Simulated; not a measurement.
# Ga_i (6-fold void) (+2) in a 72-atom cell of GaN (P6_3mc), part 2 of 2

Wanted: the geometry of Ga_i (6-fold void) at charge +2 in GaN (P6_3mc), and the states that it brings. We take a cell of 72 host atoms with 1 Ga put in.

Plane-wave PAW DFT, r2SCAN; relaxation and single points of a defect supercell at fixed charge in a uniform background.

So far: The starting structure; Relaxing the atoms, r2SCAN.

In doubt: warnings of the run leave room for a lower electronic state (step 2), so energies may not be the lowest and differences between runs may mislead.

## (2) Relaxing the atoms, r2SCAN (continued)

Level of this step: plane-wave PAW DFT, r2SCAN; relaxation of all atoms of a defect supercell at fixed charge in a uniform background; PAW set soft_1.

The steps of the relaxation:

```tsv
step	energy less that of the first step (eV)	largest force component (eV/Å)
1	0.0000	13.3230
2	-7.5003	4.8760
3	-10.1660	1.7231
4	-10.6222	0.8454
5	-10.8688	0.6334
6	-11.0629	0.2932
7	-11.1208	0.0499
8	-11.1217	0.0255
9	-11.1219	0.0119
```

The atoms that moved most (Å, from the sites as typed, ahead of the random displacement, the mean shift of all atoms taken out):

```tsv
atom	dx	dy	dz	length
Ga73	0.003	-0.888	0.288	0.933
Ga66	-0.003	0.185	0.164	0.247
Ga34	-0.151	-0.070	0.163	0.233
Ga58	0.146	-0.070	0.166	0.232
Ga65	0.064	0.047	-0.214	0.228
Ga41	-0.059	0.044	-0.212	0.225
Ga33	0.001	-0.061	-0.211	0.220
N68	0.002	0.061	-0.067	0.091
```

The largest force component ends at 0.0119 eV/Å, within the tolerance of 0.02 eV/Å. The energy fell by 11.12 eV, counted from the randomly displaced start.

Neighbours of Ga73 at the end:

```tsv
atom	distance (Å)
N67	1.958
N35	1.958
N43	1.960
Ga41	2.412
Ga65	2.414
Ga33	2.415
Ga58	2.498
Ga66	2.503
Ga34	2.504
```

## (3) Levels and charges at this geometry

Defect states can disperse in a cell of this size, so the energy is taken again at a 2×2×2 shifted mesh, on the relaxed structure. This run also reports how far each state near the gap is spread, and the spin density at the nuclei.

The sampling is now a 2×2×2 shifted mesh.

File qp2_M1.point/input.yaml:

```yaml
crystal:
  checkpoint: "../qp2_M1.relax.run"
  host: checkpoint
total_charge: 2
basis:
  ecutwfc: 500
  xc_grid: 2
hamiltonian:
  xc: r2scan
  pseudopotentials: { kind: paw, paw: { folder: soft_1 } }
kpoints:
  mp_grid: { grid: [2, 2, 2], shift: [0.5, 0.5, 0.5] }
magnetization:
  spin_polarized: true
  initial_magnetization: 1
  spin_locking: { lock_magnetization: hard }
scf:
  occupations: { method: fermi_dirac, width: 0.01 }
  max_iter: 100
output:
  forces: true
  eigenvalues: true
  charged_corrections:
    epsilon: [5.83, 5.83, 6.02]
    static_epsilon: [10.1, 10.1, 11.19]
    defect_position: [0.72109, 0.775513, 0.34375]
  eigenstates: { localisation: true }
  populations: true
  efg: {}
checkpoint:
  read: "../qp2_M1.relax.run"
  write: "../qp2_M1.point.run"
  compress: false
  write_wavefunctions: false
  write_every: 100000
```

Started as:

```sh
$ dft run input.yaml --threads 4 --pin off --max-ram 15073MiB --backend cpu --events-out ev --progress --plain --runs-dir out
```

Numbers of over 12 decimals in the logs are rounded to 6 here.

What it wrote:

```text
[...]
crystal.checkpoint: the structure is that of <dir>, a `relax` run, at its step 9: its result, under r2scan at a charge of 2 e; 73 atoms read, 0 with a starting moment; crystal.structure_sha256 for this input is
[...]
Crystal: 73 atoms, lattice volume = 818.845 Å³
Basis set: ecut = 500 eV, 20899 PW (Γ), exchange–correlation on 144×144×160 points (8 copies of the dense FFT grid, shifted against one another)
Bands: 403, of which v1, the nominal top of the filled ones, is band 330 counted from 1 (329 counted from 0)
Symmetry: 1 space group operations
[...]
k-points: 4 of 8 (time reversal used)
[...]
Stability of the state it starts from, as read at its close in the collinear treatment: not read, because the mixer in use, unlike msr1, does not test its closes by its own steps (another_mixer); its run was given moments
Starting moments: Σ|m| = 1 μB on 73 of 73 sites; this step starts from the density that it was given
[...]
SCF iter   9: F=-154156.431230 eV  HF=-154156.431230 eV  |F-HF|=4.09e-8  |Δ(HF+E_count)|=   2.49e-8  Δρ=2.37e-6 (↑2.35e-6 ↓2.37e-6)  dr2=9.35e-8  dr2_τ=5.68e-10  dr2_m=3.80e-10  M=1.000 μB ∫|m|=1.224 μB  ethr=1.52e-11  ⟨swp⟩=4.1  Hψ=8668  notcnv=0
SCF 1 converged in 9 iterations: F = -154156.431230 eV  dr2 = 9.35e-8
[...]
this state was not tested for a lower state beside it, because the mixer in use, unlike msr1, does not test its closes by its own steps (another_mixer; see scf.mixing.algorithm and scf.lower_state_search)
SCF converged after 9 iterations
Magnetization: 1.0000 μB (330.0000 up, 329.0000 down)
Absolute magnetization: 1.1918 μB (∫|ρ↑−ρ↓|, with the PAW one-centre terms)
[...]
Per-site moments (μB) at R_I (Å): [(7.64971363267818e-6, 0.795823), (-2.2735530157834905e-5, 0.798954), (0.00248308, 0.800070), [... 70 left out ...]
Free energy (F): -154156.431230 eV
[...]
Internal energy: -154156.431230 eV  (E = F + TS)
E sigma→0 (E₀):  -154156.431230 eV
Fermi energy:    11.990049 (↑ 12.365188, ↓ 10.987756) eV
[...]
--- Forces (eV/Å), atoms counted from 1 ---
  atom   1  Ga    -0.01318977     0.00798181     0.01424694
  atom   2  Ga     0.01772788    -0.01464019     0.00652086
  [... 32 atoms left out ...]
  atom  35  N     -0.00487023     0.09004085    -0.06389368
  atom  36  N      0.04337696     0.04351685     0.02861494
  [... 4 atoms left out ...]
  atom  41  Ga    -0.03309903     0.02120884    -0.01079811
  [... 1 atom left out ...]
  atom  43  N      0.06551808    -0.03335890    -0.03062993
  [... 5 atoms left out ...]
  atom  49  Ga     0.00066872     0.02596213     0.00842472
  [... 15 atoms left out ...]
  atom  65  Ga     0.02456137     0.02892569    -0.00598304
  atom  66  Ga     0.00960540     0.00272845     0.01496292
  atom  67  N     -0.08263368    -0.04865214    -0.07008513
  atom  68  N     -0.00579160    -0.05318087     0.02802995
  [... 4 atoms left out ...]
  atom  73  Ga    -0.00692715    -0.00117562     0.03317407
  max |Σ_I F_I| component: 4.97e-3 eV/Å
--- PAW observables at the nuclei: V_zz in 10²¹ V/m², potentials from the cell's mean, atoms counted from 1 ---
  [... 68 lines on atoms farther from the defect left out ...]
  atom  35  N  V_zz =    +1.688100   η = 0.2962   by run symmetry: allowed
            electrostatic potential = -517.628743 V   contact ρ = 1413.763879 e/Å³   contact ρ_s (e/Å³): all electrons +0.733209, valence +0.790844
  atom  36  N  V_zz =    +1.110576   η = 0.1603   by run symmetry: allowed
[...]
atom  41  Ga V_zz =   +13.121998   η = 0.5842   by run symmetry: allowed
[...]
atom  43  N  V_zz =    +1.700313   η = 0.2858   by run symmetry: allowed
[...]
atom  49  Ga V_zz =    +1.586670   η = 0.9782   by run symmetry: allowed
[...]
atom  65  Ga V_zz =   +13.285548   η = 0.5823   by run symmetry: allowed
[...]
atom  66  Ga V_zz =   -10.838592   η = 0.6806   by run symmetry: allowed
[...]
atom  67  N  V_zz =    +1.687692   η = 0.3127   by run symmetry: allowed
[...]
atom  68  N  V_zz =    +1.110023   η = 0.1514   by run symmetry: allowed
[...]
atom  73  Ga V_zz =    -1.012969   η = 0.1664   by run symmetry: allowed
[...]
F Makov-Payne    = n/a  (the rows are of the electrons' constant alone; dft place-levels tells what screens the charge)
[...]
--- Band table (eV; the first three rows and the last of 8) ---
[...]
[... further k-points left out ...]
--- Löwdin populations: 73 sites ---
  site symbol       q [e]    m [muB]
     0     Ga     12.1175    -0.0000
     1     Ga     12.1253    -0.0000
  [... 32 atoms left out ...]
    34      N      5.7835     0.0742
    35      N      5.7913     0.0863
  [... 4 atoms left out ...]
    40     Ga     12.1407    -0.0022
  [... 1 atom left out ...]
    42      N      5.7834     0.0748
  [... 5 atoms left out ...]
    48     Ga     12.1214     0.0021
  [... 15 atoms left out ...]
    64     Ga     12.1403    -0.0027
    65     Ga     12.1232    -0.0034
    66      N      5.7834     0.0746
    67      N      5.7912     0.0870
  [... 4 atoms left out ...]
    72     Ga     12.4003     0.3612
  spilling = 0.001766 (of n_electrons = 659.000000)
```

The job ended after 6.6 min (4 threads of Arm Neoverse V2, shared host; peak memory 8.1 GiB; 26 min of CPU time).

Under r2SCAN at a 2×2×2 shifted mesh the largest force component on this structure is 0.09 eV/Å.

From eigenstates.tsv, first k-point; energies on the run's zero. The participation number counts the atoms that a state is spread over, of 73; bands count from 0.

```tsv
spin	band	energy (eV)	occupation	participation	largest share on	share
down	323	9.089	1.00	40.9	N71	0.05
down	324	9.123	1.00	41.6	N63	0.05
down	325	9.164	1.00	44.3	N47	0.05
down	326	9.184	1.00	39.3	N63	0.04
down	327	9.399	1.00	46.4	N4	0.03
down	328	9.450	1.00	40.4	N7	0.05
down	329	12.567	0.00	10.1	Ga73	0.26
down	330	13.683	0.00	64.9	Ga73	0.03
down	331	14.195	0.00	47.1	N67	0.05
down	332	14.334	0.00	51.4	N43	0.05
down	333	14.470	0.00	62.2	Ga58	0.04
up	324	9.106	1.00	40.0	N63	0.06
up	325	9.135	1.00	43.6	N47	0.05
up	326	9.168	1.00	39.0	N63	0.04
up	327	9.377	1.00	45.2	N4	0.04
up	328	9.435	1.00	39.4	N7	0.05
up	329	11.644	1.00	9.0	Ga73	0.28
up	330	13.611	0.00	65.2	N35	0.03
up	331	14.102	0.00	42.5	Ga65	0.05
up	332	14.251	0.00	42.7	N43	0.06
up	333	14.433	0.00	61.2	Ga58	0.03
up	334	14.539	0.00	55.4	N43	0.05
```

Under r2SCAN at the first k-point of a 2×2×2 shifted mesh, the highest filled state is spin up, spread over 9 of 73 atoms, and the lowest empty one, 0.92 eV above it, is spin down, spread over 10 of 73 atoms.

Löwdin populations of the atoms near the centre, and their excess over far atoms of the same element, which can also hold differences between inequivalent host sites (the log counts sites from 0):

```tsv
atom	distance from the centre (Å)	electrons	excess
Ga73	0.93	12.400	0.276
N43	1.87	5.783	-0.024
N67	1.88	5.783	-0.024
N68	1.96	5.791	-0.016
Ga41	2.03	12.141	0.017
Ga65	2.04	12.140	0.016
Ga66	2.10	12.123	-0.001
N35	2.89	5.783	-0.024
```

The largest moments in the atoms' spheres: Ga73 0.11, N60 0.07, N68 0.07, N36 0.07, N43 0.06, N67 0.06 μB.

Isotropic hyperfine couplings from the contact spin densities (Fermi contact term with core polarisation, no dipolar part), the largest:

```tsv
atom	isotope	distance from the centre (Å)	contact spin density (e/Å³)	A (MHz)
Ga73	69Ga	0.93	25.4	4054.9
Ga26	69Ga	4.87	0.706	112.6
Ga18	69Ga	3.73	0.700	111.7
Ga42	69Ga	3.72	0.699	111.4
Ga65	69Ga	2.04	-0.534	-85.1
Ga33	69Ga	3.04	-0.533	-85.0
Ga41	69Ga	2.03	-0.525	-83.7
N43	14N	1.87	0.737	35.3
N67	14N	1.88	0.735	35.2
N35	14N	2.89	0.733	35.1
```

From the caveats of place-levels on the r2SCAN run of this state at a 2×2×2 shifted mesh, each cut to its opening words:

- charge +2 (1 μB): it parts from the run at its places by a charge that spreads by about 2.2 Å along one vector (1.4 Å or more is wide), by its potential at epsilon [5.83, 5.83, [...]
- charge +2 (1 μB): flagged: stability check not made

## (4) Summary of results

```yaml
charge: +2
total_moment: 1.00 μB, locked in the input
energy_gained_in_the_first_finished_relaxation_of_this_state_as_set_up: 11.12 eV, from the start as set up
largest_displacement_from_the_places_given_at_the_start: 0.93 Å
neighbours_of_ga73: N 1.96, N 1.96, N 1.96, Ga 2.41, Ga 2.41, Ga 2.42 Å
correction_by_place_levels_image_charge_and_alignment_r2scan: 1.34 eV
highest_filled_state_at_the_first_k_point: spin up, spread over 9 of 73 atoms
lowest_empty_state_at_the_first_k_point: 0.92 eV above it, spin down, spread over 10 of 73 atoms
largest_moment_in_an_atom_s_sphere: 0.11 μB on Ga73
largest_contact_hyperfine_coupling: 4055 MHz (69Ga, Ga73)
```

What this shows: At charge +2 the cell relaxes by 11.12 eV from its start (a figure that depends in part on that start) in its first finished relaxation; after the last one (r2SCAN) atoms stand up to 0.93 Å from the places given at the start; at the first k-point the highest filled state is spread over 9 of 73 atoms and the lowest empty one lies 0.92 eV above it. place-levels (r2SCAN) holds charge +2 at 1 μB, and puts (+3/+2) at 1.33 eV and (+2/+1) at 1.52 eV above the valence top, with a gap of 2.35 eV. The energy fell by 11.122 eV from the randomly displaced start; against the sites as typed, Ga73 ends farthest off, by 0.93 Å, once the mean shift is taken out. Ga73 ends 0.93 Å from where it was put, so the defect's name tells the start alone. Against a neutral run at the same places, place-levels reads the difference in charge as wide (2.16 Å where it is widest against the cell, wide from 1.43 Å); the carrier so read can be that of either run. Limits: r2SCAN makes the gap too small and tends to spread out bound carriers.

[Logs are printed without paths, hosts, clocks, repeated set-up lines and the standing remarks that a program may print on its own settings, such as how far it seeks lower states.]

[Hosts, paths, dates, database ids (printed as entryN), source tags and the programs' standing remarks are cut or masked in the printed files.]

[A defect's name tells the site on which it was built; relaxed atoms can leave that site.]

[For some hosts the program warned that the k-mesh of the response run may be too coarse for force constants and the static dielectric constant; such warnings are not shown here.]
